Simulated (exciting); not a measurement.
Consider SiC (Moissanite 3C), space group F-43m.

```xyz
2
Lattice="0.0000 2.1790 2.1790 2.1790 0.0000 2.1790 2.1790 2.1790 0.0000" Properties=species:S:1:pos:R:3 pbc="T T T"
Si    0.0000    0.0000    0.0000
C     3.2685    3.2685    3.2685
```

Absorber: atom 2, with 4 Si at 1.89 Å (tetrahedral, site symmetry -43m). Method: exciting, all-electron LAPW+lo, PBE, exchange and screened direct term (singlet BSE), 6×6×6 shifted k points, 11 conduction bands, |G+q| up to 3 bohr⁻¹, full RPA screening with nempty = 29, Lorentzian half width 0.45 eV.

**Question.** What does the C K spectrum look like, and is there a bound core exciton?

Bound core exciton? Undecided on this mesh: the first bright state (over 5 % of the brightest) lies at 0.10 eV from the Kohn–Sham onset and at -0.16 eV from the lowest bare transition of its own mesh; weaker or dark states reach down to -0.09 eV. Maxima (height): 2.9 eV (0.76), 5.4 eV (1.00), 10.9 eV (0.45), 15.0 eV (0.19) and 18.9 eV (0.51).

Energy from the Kohn–Sham onset, core level to the lowest empty state found on the meshes used; Im ε in relative units:

```tsv
E (eV)	Im ε
-2.5	0.02
-2.0	0.03
-1.5	0.03
-1.0	0.04
-0.5	0.06
0.0	0.09
0.5	0.14
1.0	0.24
1.5	0.38
2.0	0.54
2.5	0.71
3.0	0.76
3.5	0.69
4.0	0.63
4.5	0.70
5.0	0.90
5.5	1.00
6.0	0.92
6.5	0.84
7.0	0.79
7.5	0.71
8.0	0.67
8.5	0.56
9.0	0.48
9.5	0.41
10.0	0.39
10.5	0.42
11.0	0.44
11.5	0.39
12.0	0.29
12.5	0.19
13.0	0.14
13.5	0.14
14.0	0.16
14.5	0.18
15.0	0.19
15.5	0.18
16.0	0.16
16.5	0.16
17.0	0.17
17.5	0.22
18.0	0.29
18.5	0.44
19.0	0.50
19.5	0.36
```

Binding energies aren't converged on 216 k points. Exchange and the short-range direct term aren't converged in the kernel cutoff. The zero comes from the unshifted 6×6×6 ground-state mesh; it is exact only where the band minimum lies on that mesh. The Kohn–Sham onset, 265 eV, is no photon energy (tabulated edge of the element: 284.2 eV): the scale needs a rigid shift. Bands and screening come from semilocal DFT, whose small gap overscreens. Vibrations and energy-dependent lifetimes are left out. The structure is a published determination, not relaxed.

Wall times in the study that this comes from, which may hold more runs than are used here (exciting, PBE, LAPW, SiC, 2 atoms, k-mesh 6×6×6), all on 4 MPI ranks of Arm Neoverse V1, shared host:

| run | empty bands | runs | wall time |
| --- | --- | --- | --- |
| SCF | – | 2 | 14 to 15 s each |
| core-level BSE | 11 | 1 | 11 min |

Each time is that of one step. Some steps read the files of earlier runs, which need not all be listed here.

[Banner, clock and machine lines of the logs are left out without a mark of their own.]

[Logs are printed without paths, hosts, clocks, repeated set-up lines and the standing remarks that a program may print on its own settings, such as how far it seeks lower states.]

[Hosts, paths, dates, database ids (printed as entryN), source tags and the programs' standing remarks are cut or masked in the printed files.]
